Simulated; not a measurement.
# Optical response of a layer of CdH2SO (model structure), part 2 of 2

Wanted: the polarisability per area and the absorbance of a CdH2SO (model structure) sheet. The cell was made here by substitution or stacking, whether or not such a phase is known.

DFT, PBE, plane-wave PAW, default files, scalar-relativistic, independent-particle optical response without local fields.

So far: Starting point; Relaxation.

**3. Ground state and bands**

First the ground state: is it a metal or has it a gap?

This step: DFT, PBE, plane-wave PAW, default files, scalar-relativistic, ground state.

input.yaml

```yaml
crystal:
  lattice:
    - [4.1943787102, -0.0371532998, 0.0]
    - [2.120256848, 3.0781948523, 0.0]
    - [0.0, 0.0, 32.8970570704]
  atoms:
    - { symbol: Cd, position: [0.3476551493, 0.3232776167, 0.2999851271] }
    - { symbol: S, position: [-0.0060824453, 0.019124453, 0.3434741023] }
    - { symbol: O, position: [0.6736100353, 0.6618476571, 0.2691060104] }
    - { symbol: H, position: [0.1045210335, 0.7661988582, 0.3769169247] }
    - { symbol: H, position: [0.6692861072, 0.6687462949, 0.2395769719] }
  periodic: [true, true, false]
kpoints:
  mp_grid: { grid: [8, 9, 1] }
  band_path:
    path:
      - [0.0, 0.0, 0.0]
      - [0.5, 0.0, 0.0]
      - [0.27068317, -0.36493998, 0.0]
      - [0.0, -0.5, 0.0]
      - [-0.27068317, -0.63506002, 0.0]
      - [-0.5, -0.5, 0.0]
      - [0.0, 0.0, 0.0]
    npoints: 10
scf:
  occupations: { method: fermi_dirac, width: 0.05 }
  n_extra_bands: 9
hamiltonian:
  xc: pbe
  pseudopotentials: { kind: paw }
output:
  forces: true
  stress: true
  populations: true
  write_bands: true
  write_density: true
  write_potential: true
  elf: true
  volumetric_format: npy
```

Run with:

```console
$ dft run input.yaml --threads 4 --pin off --max-ram 8192MiB --backend cpu --events-out ev --progress --plain --runs-dir out
```

Numbers of over 12 decimals in the logs are rounded to 6 here.

The program printed:

```text
[...]
Crystal: 5 atoms, lattice volume = 427.329 Å³
Basis set: ecut = 420 eV, 8325 PW (Γ), exchange–correlation on 60×50×450 points (8 copies of the dense FFT grid, shifted against one another)
Bands: 26, of which v1, the nominal top of the filled ones, is band 17 counted from 1 (16 counted from 0)
Symmetry: 1 space group operations
[...]
k-points: 37 of 72 (time reversal used)
[...]
SCF iter   1: F=—  HF=-9756.128180 eV  |F-HF|=—  |Δ(HF+E_count)|=         —  Δρ=1.15e-3  dr2=2.33e-2  ethr=1.77e-3  ⟨swp⟩=10.7  Hψ=6732  notcnv=0  defer=29
[...]
SCF iter   9: F=-9756.125532 eV  HF=-9756.125532 eV  |F-HF|=2.05e-9  |Δ(HF+E_count)|=   4.68e-8  Δρ=7.59e-7  dr2=2.08e-9  ethr=1.25e-10  ⟨swp⟩=12.4  Hψ=6964  notcnv=0
SCF 1 converged in 9 iterations: F = -9756.125532 eV  dr2 = 2.08e-9
[...]
NSCF: frozen V_eff on 61 k-points
WARN: The output density's exchange-correlation potential varies sharply where the density is thin. Do not read a vacuum level from v_tot or v_xc, or from such a field of the output density. On a cell that repeats whose density bears no net charge and no dipole along the vacuum's axis use v_es (v_loc + v_h of the components); under efield.dipole_correction with no amplitude use v_es + v_field, which holds any externa [...]
SCF converged after 9 iterations
an eigenvalue changed by more than its tolerance at an iteration that met the thresholds in force, so the SCF went on 1 time: the last check found none over its tolerance
Free energy (F): -9756.125532 eV
[...]
Internal energy: -9756.125532 eV  (E = F + TS)
E sigma→0 (E₀):  -9756.125532 eV
Fermi energy:    -3.550138 eV
[...]
--- Forces (eV/Å), atoms counted from 1 ---
  atom   1  Cd     0.00128830    -0.00817003    -0.01703037
  atom   2  S     -0.00138543     0.00275637    -0.00092635
  atom   3  O      0.00011209     0.00237979     0.00993128
  atom   4  H      0.00001763    -0.00356517    -0.00012459
  atom   5  H     -0.00003276     0.00659374     0.00812557
  max |Σ_I F_I| component: 2.45e-5 eV/Å
--- 2D stress c σ (N/m, compression-positive) ---
        0.006250      -0.005133       0.000000
       -0.005133      -0.023217       0.000000
        0.000000       0.000000       0.000000
  P = ½ c Tr σ = -0.0085 N/m
--- Band table (eV; the first three rows and the last of 37) ---
  k-point 0: bands = [... 13 lower, -6.0827, -6.0485, -4.9744, -4.4765, -2.6667, -0.9890, -0.3804, 0.0880, ... 5 higher]
  k-point 1: bands = [... 13 lower, -6.2845, -6.1632, -5.2700, -4.5854, -2.3587, -0.7703, -0.1688, 0.2680, ... 5 higher]
  k-point 2: bands = [... 13 lower, -6.7202, -6.4023, -5.8662, -4.7976, -1.6280, -0.2808, 0.3453, 0.5238, ... 5 higher]
  k-point 36: bands = [... 13 lower, -7.9636, -6.5768, -6.4791, -4.5986, -0.7965, 0.4981, 1.0195, 1.6558, ... 5 higher]
  the weakly bound empty levels are not read free of the cell's end (no_gap_told)
--- Löwdin populations: 5 sites ---
  site symbol       q [e]
     0     Cd     18.6579
     1      S      6.6233
     2      O      6.9638
     3      H      0.8422
     4      H      0.6175
  spilling = 0.008686 (of n_electrons = 34.000000)
```

It took 6.6 s on 4 threads of AMD EPYC 9R45 (Zen 5), shared host; peak memory 0.98 GiB.

Numbers from this step:

| Property | Result |
| --- | --- |
| free energy | -9756.1255 eV |
| Fermi energy | -3.550 eV |
| gap by band count | 1.810 eV |
| electrons | 34 |
| symmetry operations | 1 |
| gap on the path | 1.810 eV |
| least direct gap on the path | 1.810 eV |

There is a gap, 1.81 eV on the path, so no carriers' term is needed. The cell is left with forces up to 0.02 eV/Å after its relaxation.

Electronic bands along the path, in eV, zero at the Fermi level; v1 is the highest filled band, c1 the lowest empty one:

```csv
point,v4,v3,v2,v1,c1,c2,c3,c4
Γ,-2.53,-2.50,-1.42,-0.93,0.88,2.56,3.17,3.64
halfway,-3.64,-2.71,-2.30,-1.11,1.93,3.34,3.90,4.08
Y,-4.35,-3.13,-2.92,-1.00,2.82,3.99,4.68,5.01
halfway,-4.47,-3.17,-2.83,-1.53,3.10,4.26,4.89,5.38
H,-4.38,-3.45,-2.35,-2.08,3.01,4.54,5.18,6.00
halfway,-3.97,-3.62,-2.47,-1.77,2.59,4.39,4.73,5.73
C,-3.86,-3.43,-2.77,-1.50,2.40,4.05,4.60,5.65
halfway,-3.97,-3.62,-2.47,-1.77,2.59,4.39,4.73,5.73
H1,-4.38,-3.45,-2.35,-2.08,3.01,4.54,5.18,6.00
halfway,-4.50,-3.15,-2.77,-1.52,2.97,4.32,4.87,5.40
X,-4.41,-3.04,-2.92,-0.97,2.70,4.08,4.61,5.02
halfway,-3.68,-2.71,-2.29,-1.07,1.93,3.36,3.88,4.04
Γ,-2.53,-2.50,-1.42,-0.93,0.88,2.56,3.17,3.64
```

ELF in the ca plane at fractional y = 0.662, with atoms of O and H within 0.2 Å of it. It is the smooth field of the valence electrons, not physical close to the nuclei.

Ten even steps from '0' (0.00) to '9' (0.98), each cell a mean:
```
00000000000000000001123541001222233100000000
00000000000000000024556886100000000000000000
00000000000000000148997677300000000000000000
00000000000000000158997468400000000000000000
00000000000000000137887787300000000000000000
00000000000000000013445774100110000000000000
00000000000000000000112321012332233200000000
00000000000000000000000001112555688630000000
00000000000000000000000011113566999961000000
00000000000000000000000011113566999962000000
00000000000000000000001100113444688630000000
```
Atoms in or near the plane, at fractional coordinates: O at (0.27, 0.67), H at (0.24, 0.67).

Valence density in the ca plane at fractional y = 0.662, with atoms of O and H within 0.2 Å of it. It is the smooth field of the valence electrons, not physical close to the nuclei.

Ten steps, logarithmic in the rise over the least value, from '0' (0.0 e/Å³) to '9' (6.3 e/Å³), each cell a mean:
```
00000000000000000012332222222111000000000000
00000000000000000134665311111000000000000000
00000000000000001357997410000000000000000000
00000000000000001478998410000000000000000000
00000000000000001356886311000000000000000000
00000000000000000124554211111100000000000000
00000000000000000011222222222111000000000000
00000000000000000000122333333332100000000000
00000000000000000000123444444443100000000000
00000000000000000000123444444454200000000000
00000000000000000001122233333332100000000000
```
Atoms in or near the plane, at fractional coordinates: O at (0.27, 0.67), H at (0.24, 0.67).

**4. Spectrum**

The spectrum is a sum over vertical transitions between filled and empty bands at the fixed density, so many empty bands are needed.

This step: DFT, PBE, plane-wave PAW, default files, scalar-relativistic, independent-particle optical response without local fields.

input.yaml, the sections that differ from step 3:

```yaml
kpoints:
  mp_grid: { grid: [8, 9, 1] }
scf:
  occupations: { method: fixed }
output:
  optics:
    e_range: [0, 15]
    de: 0.05
    sigma: 0.15
    nscf_kmesh: { grid: [12, 12, 1] }
    bands: { spectra_wanted_up_to: 15 }
# crystal, hamiltonian: as in step 3
```

The program printed:

```text
[...]
Crystal: 5 atoms, lattice volume = 427.329 Å³
Basis set: ecut = 420 eV, 8325 PW (Γ)
Bands: 22, of which v1, the nominal top of the filled ones, is band 17 counted from 1 (16 counted from 0)
Symmetry: 1 space group operations
[...]
k-points: 37 of 72 (time reversal used)
[...]
SCF iter   1: F=—  HF=-9756.129646 eV  |F-HF|=—  |Δ(HF+E_count)|=         —  Δρ=1.10e-3  dr2=2.22e-2  ethr=1.77e-3  ⟨swp⟩=6.5  Hψ=3997  notcnv=0  defer=107
[...]
SCF iter  11: F=-9756.125799 eV  HF=-9756.125799 eV  |F-HF|=1.82e-11  |Δ(HF+E_count)|=  1.82e-12  Δρ=3.38e-8  dr2=5.89e-12  ethr=1.00e-12  ⟨swp⟩=20.9  Hψ=5175  notcnv=0
SCF 1 converged in 11 iterations: F = -9756.125799 eV  dr2 = 5.89e-12
[...]
output.optics: what the bands over the 93 summed would add to eps1, eps2 and the energy-loss function is held between a lower and an upper bound (6 Lanczos steps). eps1, eps2 and their loss function (loss_summed_bands) are given on every row as the summed bands alone make them. Along an axis, on a row where the two bounds hold the loss function to about 1 % of the greater of itself and 0.5 % of |1/eps|, its cell (loss_completed) is given, with the completed eps1 and eps2 that it is formed of (a cell that is left empty reads nan in the table and null in the record). The two bounds hold it so along every axis on all 301 rows up to 15.000 eV. [rest of the remark cut]
SCF converged after 11 iterations
Free energy (F): -9756.125799 eV
[...]
Internal energy: -9756.125799 eV  (E = F + TS)
E sigma→0 (E₀):  -9756.125799 eV
Fermi energy:    -4.476472 eV
[...]
--- Band table (eV; the first three rows and the last of 37) ---
  k-point 0: bands = [... 13 lower, -6.0827, -6.0485, -4.9744, -4.4765, -2.6664 (-2.6664°), -0.9957 (-0.9976°), -0.4431, 0.0647, ... 1 higher]
  k-point 1: bands = [... 13 lower, -6.2845, -6.1632, -5.2700, -4.5854, -2.3583 (-2.3583°), -0.7780 (-0.7803°), -0.2328, 0.2497, ... 1 higher]
  k-point 2: bands = [... 13 lower, -6.7202, -6.4023, -5.8662, -4.7976, -1.6277 (-1.6276°), -0.2853 (-0.2863°), 0.2975, 0.4975, ... 1 higher]
  k-point 36: bands = [... 13 lower, -7.9636, -6.5768, -6.4791, -4.5986, -0.7964, 0.4983 (0.4984°), 1.0199 (1.0199°), 1.6557, ... 1 higher]
  ° read free of the cell's end (the report's vacuum.weakly_bound_levels)
```

Wall time 53 s (4 threads); peak memory 2.8 GiB.

Numbers from this step:

- static polarisability along x: 1.573 Å
- onset (0.5 % absorbance, or the direct gap if higher): 2.190 eV
- strongest absorbance peak: 8.294 eV
- peak absorbance: 9.941 %
- least direct gap on the mesh: 1.810 eV
- bands summed: 93
- spectra valid up to: 20.39 eV
- program's estimate of the k-sum error in Im epsilon: 0.05 %
- electrons in the f-sum: 13.61

The absorbance of the free sheet has structure finer than the step of the table below, so its rows give means over 0.5 eV, whole bins alone (the curve runs from 0 to 15 eV). Peaks (eV: height): E ∥ x 5.90: 8.06, 8.30: 9.94, 12.20: 7.17; E ∥ y 5.10: 10.1, 5.75: 8.27, 8.05: 9.45, 9.05: 8.34, 11.60: 7.11.

Table of absorbance of the free sheet by photon energy; means over each step:

```csv
photon energy (eV),E ∥ x (%),E ∥ y (%)
1.0,0,0
1.5,0.0135,3.4e-4
2.0,0.371,0.0367
2.5,0.737,0.420
3.0,0.896,0.511
3.5,2.27,2.11
4.0,3.13,3.17
4.5,2.74,3.66
5.0,4.30,8.11
5.5,6.51,7.22
6.0,7.66,7.94
6.5,7.46,6.96
7.0,6.58,6.81
7.5,6.50,6.19
8.0,8.77,8.81
8.5,9.06,7.23
9.0,7.34,7.55
9.5,6.10,7.08
10.0,5.67,6.79
10.5,5.25,6.39
11.0,6.52,6.52
11.5,6.46,6.54
12.0,6.19,5.71
12.5,5.98,5.73
13.0,4.85,4.42
13.5,4.18,4.24
14.0,4.03,4.24
14.5,3.99,4.10
```

The Im polarisability per area has structure finer than the step of the table below, so its rows give means over 0.5 eV, whole bins alone (the curve runs from 0 to 15 eV). Peaks (eV: height): E ∥ x 3.70: 1.37, 5.85: 2.35, 8.30: 2.09; E ∥ y 5.10: 3.45, 5.75: 2.47, 8.05: 2.04.

Table of Im polarisability per area by photon energy; means over each step:

```csv
photon energy (eV),E ∥ x (Å),E ∥ y (Å)
1.0,0,0
1.5,0.0125,3.1e-4
2.0,0.287,0.0271
2.5,0.464,0.263
3.0,0.473,0.269
3.5,1.03,0.959
4.0,1.27,1.29
4.5,0.984,1.33
5.0,1.41,2.78
5.5,1.99,2.23
6.0,2.18,2.26
6.5,1.96,1.81
7.0,1.58,1.64
7.5,1.46,1.38
8.0,1.89,1.90
8.5,1.85,1.45
9.0,1.39,1.43
9.5,1.08,1.26
10.0,0.946,1.15
10.5,0.830,1.02
11.0,0.996,0.998
11.5,0.945,0.957
12.0,0.865,0.794
12.5,0.802,0.765
13.0,0.618,0.560
13.5,0.507,0.515
14.0,0.471,0.497
14.5,0.451,0.464
```

The Re polarisability per area by photon energy:

```csv
photon energy (eV),E ∥ x (Å),E ∥ y (Å)
0.0,1.57,1.59
0.5,1.59,1.61
1.0,1.65,1.65
1.5,1.79,1.73
2.0,1.95,1.90
2.5,1.90,2.04
3.0,1.92,2.19
3.5,2.35,2.63
4.0,1.56,2.13
4.5,1.64,2.29
5.0,2.04,2.48
5.5,1.81,1.17
6.0,0.763,0.522
6.5,0.363,0.242
7.0,0.348,0.162
7.5,0.534,0.438
8.0,0.478,0.264
8.5,-0.332,-0.287
9.0,-0.558,-3.1e-4
9.5,-0.378,-0.263
10.0,-0.305,-0.356
10.5,-0.106,-0.278
11.0,-0.171,-0.449
11.5,-0.323,-0.295
12.0,-0.216,-0.448
12.5,-0.526,-0.508
13.0,-0.520,-0.500
13.5,-0.343,-0.381
14.0,-0.322,-0.310
14.5,-0.270,-0.340
15.0,-0.288,-0.313
```

**5. Static response with local fields**

Perturbation theory gives the static response with local fields and the functional's kernel, and it needs no empty bands.

This step: DFT, PBE, plane-wave PAW, default files, scalar-relativistic, static field response by perturbation theory with local fields.

Changes to input.yaml since step 4:

```diff
@@ -19,8 +19,2 @@
   pseudopotentials: { kind: paw }
-output:
-  optics:
-    e_range: [0, 15]
-    de: 0.05
-    sigma: 0.15
-    nscf_kmesh: { grid: [12, 12, 1] }
-    bands: { spectra_wanted_up_to: 15 }
+dielectric: {}
```

The program printed:

```text
[...]
Crystal: 5 atoms, lattice volume = 427.329 Å³
Basis set: ecut = 420 eV, 8325 PW (Γ), exchange–correlation on 60×50×450 points (8 copies of the dense FFT grid, shifted against one another)
Bands: 22, of which v1, the nominal top of the filled ones, is band 17 counted from 1 (16 counted from 0)
Symmetry: 1 space group operations
k-points: 37 of 72 (time reversal used)
[...]
SCF iter   1: F=—  HF=-9756.129282 eV  |F-HF|=—  |Δ(HF+E_count)|=         —  Δρ=1.10e-3  dr2=2.22e-2  ethr=1.77e-3  ⟨swp⟩=6.5  Hψ=3998  notcnv=0  defer=106
[...]
SCF iter  10: F=-9756.125532 eV  HF=-9756.125532 eV  |F-HF|=1.40e-10  |Δ(HF+E_count)|=   2.86e-9  Δρ=1.42e-7  dr2=7.98e-11  ethr=1.00e-12  ⟨swp⟩=19.5  Hψ=5636  notcnv=0
SCF 1 converged in 10 iterations: F = -9756.125532 eV  dr2 = 7.98e-11
[...]
DFPT response loops at Γ: preconditioner auto → none (the input reference at scf.mixing.eps_inf says where Resta's filter doesn't serve); β = 0.50; Broyden in place of MSR1
── the response to a field inside a basis, on 8×10×1 k-points: an SCF that follows is theirs, and a resumed run solves both again ──
Bands: 18, of which v1, the nominal top of the filled ones, is band 17 counted from 1 (16 counted from 0)
k-points: 40 of 80 (time reversal used)
[...]
Eigensolver: Dense (40 Hₖ)
SCF iter   1: F=—  HF=-9756.121023 eV  |F-HF|=—  |Δ(HF+E_count)|=         —  Δρ=1.37e-4  dr2=1.65e-5  ethr=1.00e-1
[...]
SCF iter   4: F=-9756.121035 eV  HF=-9756.121035 eV  |F-HF|=2.79e-8  |Δ(HF+E_count)|=   3.69e-7  Δρ=3.85e-6  dr2=6.12e-8  ethr=1.03e-8
SCF 1 converged in 4 iterations: F = -9756.121035 eV  dr2 = 6.12e-8
[...]
SCF converged after 10 iterations
Free energy (F): -9756.125532 eV
[...]
Internal energy: -9756.125532 eV  (E = F + TS)
E sigma→0 (E₀):  -9756.125532 eV
Fermi energy:    -4.476520 eV
[...]
--- Band table (eV; the first three rows and the last of 37) ---
  k-point 0: bands = [... 13 lower, -6.0827, -6.0486, -4.9745, -4.4765, -2.6667 (-2.6667°), -0.9896 (-0.9913°), -0.3813, 0.0876, ... 1 higher]
  k-point 1: bands = [... 13 lower, -6.2846, -6.1632, -5.2700, -4.5855, -2.3587 (-2.3587°), -0.7709 (-0.7730°), -0.1696, 0.2676, ... 1 higher]
  k-point 2: bands = [... 13 lower, -6.7202, -6.4023, -5.8663, -4.7976, -1.6281 (-1.6280°), -0.2813 (-0.2822°), 0.3445, 0.5235, ... 1 higher]
  k-point 36: bands = [... 13 lower, -7.9637, -6.5769, -6.4792, -4.5986, -0.7965, 0.4980 (0.4980°), 1.0193 (1.0193°), 1.6556, ... 1 higher]
  ° read free of the cell's end (the report's vacuum.weakly_bound_levels)
--- Dielectric response (ions clamped): 3 representative field directions + reference, inside a basis on a mesh of 80 k-points (Σ response iterations 21) ---
  ε∞ (high-frequency dielectric tensor):
        1.573228    -0.001895     0.000507
       -0.001895     1.553082     0.008228
        0.000507     0.008228     1.125176
  α∞ (the layer's polarisability for a field applied outside it; Å, Gaussian; ε∞ is over the cell's 32.897 Å):
        1.500634    -0.004960     0.001327
       -0.004960     1.447895     0.021539
        0.001327     0.021539     0.327693
  Born effective charges Z* (e; rows j = field, columns β = displacement):
    site 0:
         2.62442    0.00208   -0.01102
        -0.00557    2.51715   -0.17149
        -0.00013    0.02794    0.45396
    site 1:
        -1.04985    0.00227    0.01018
         0.02187   -1.20620   -0.03679
        -0.00571   -0.04670   -0.20592
    site 2:
        -1.58204   -0.01512    0.00270
        -0.01148   -1.52281    0.02286
         0.00273   -0.01409   -0.31805
    site 3:
        -0.18605    0.01149    0.00173
        -0.00373   -0.00028    0.19028
         0.00397    0.03043    0.04813
    site 4:
         0.19351   -0.00073   -0.00359
        -0.00109    0.21214   -0.00486
        -0.00086    0.00242    0.02188
  Z* charge neutrality: 3.907e-3 e pre-enforcement
  solved inside a basis spanned on kpoints, on 8×10×1 k-points, its susceptibility summed on 12×12×1: ε∞ is read to err by 3.1e-3, Z* by 2.2e-2 e (field_mesh: kpoints solves on kpoints); Z* is corrected for what the basis lacks
```

The job ended after 27 s (4 threads; peak memory 2.1 GiB; 98 s of CPU time).

Read-outs, printed or worked out from the files:

- static polarisability along x: 1.501 Å

Polarisability per area with local fields (Å):

```
 1.50 -0.01  0.00
-0.01  1.45  0.02
 0.00  0.02  0.33
```

Diagonal elements. Born, by row:

```csv
atom,Z*xx (e),Z*yy (e),Z*zz (e)
Cd1,2.624,2.517,0.454
S2,-1.05,-1.206,-0.206
O3,-1.582,-1.523,-0.318
H4,-0.186,0,0.048
H5,0.194,0.212,0.022
```

The principal values of the polarisability per area with local fields are 0.33, 1.45 and 1.50 Å.

**6. What came out**

```
gap on the path                                                   : 1.81 eV
least direct gap on the path                                      : 1.81 eV
static polarisability along x                                     : 1.57 Å
onset (0.5 % absorbance, or the direct gap if higher)             : 2.19 eV
strongest absorbance peak                                         : 8.29 eV
peak absorbance                                                   : 9.94 %
static polarisability along x (static response with local fields) : 1.50 Å
```

What this shows: At this level (PBE, independent particles) the CdH2SO sheet has a static in-plane polarisability of 1.57 Å (1.50 Å with local fields) and absorbs 0.5 % of green light at normal incidence (E ∥ x). The gap on the path is direct, 1.81 eV. In the base run the highest peak of the absorbance is 9.9 % of normally incident light, at 8.29 eV (E ∥ x, up to 15 eV). With local fields and the functional's kernel the static response is 1.50 against 1.57 for independent particles (-5 %). In the base spectrum excitons and phonon-assisted transitions are missing, and so are local fields; PBE gaps are as a rule too small, which pulls the onset down and the polarisability up. In the base run ε includes the program's bounded estimate of what the bands above those summed add. In the base run the cell is 32.9 Å high, and the in-plane polarisability is (ε − 1) times that height over 4π; a run in another cell uses its own height.

[Logs are printed without paths, hosts, clocks, repeated set-up lines and the standing remarks that a program may print on its own settings, such as how far it seeks lower states.]

[Hosts, paths, dates, database ids (printed as entryN), source tags and the programs' standing remarks are cut or masked in the printed files.]
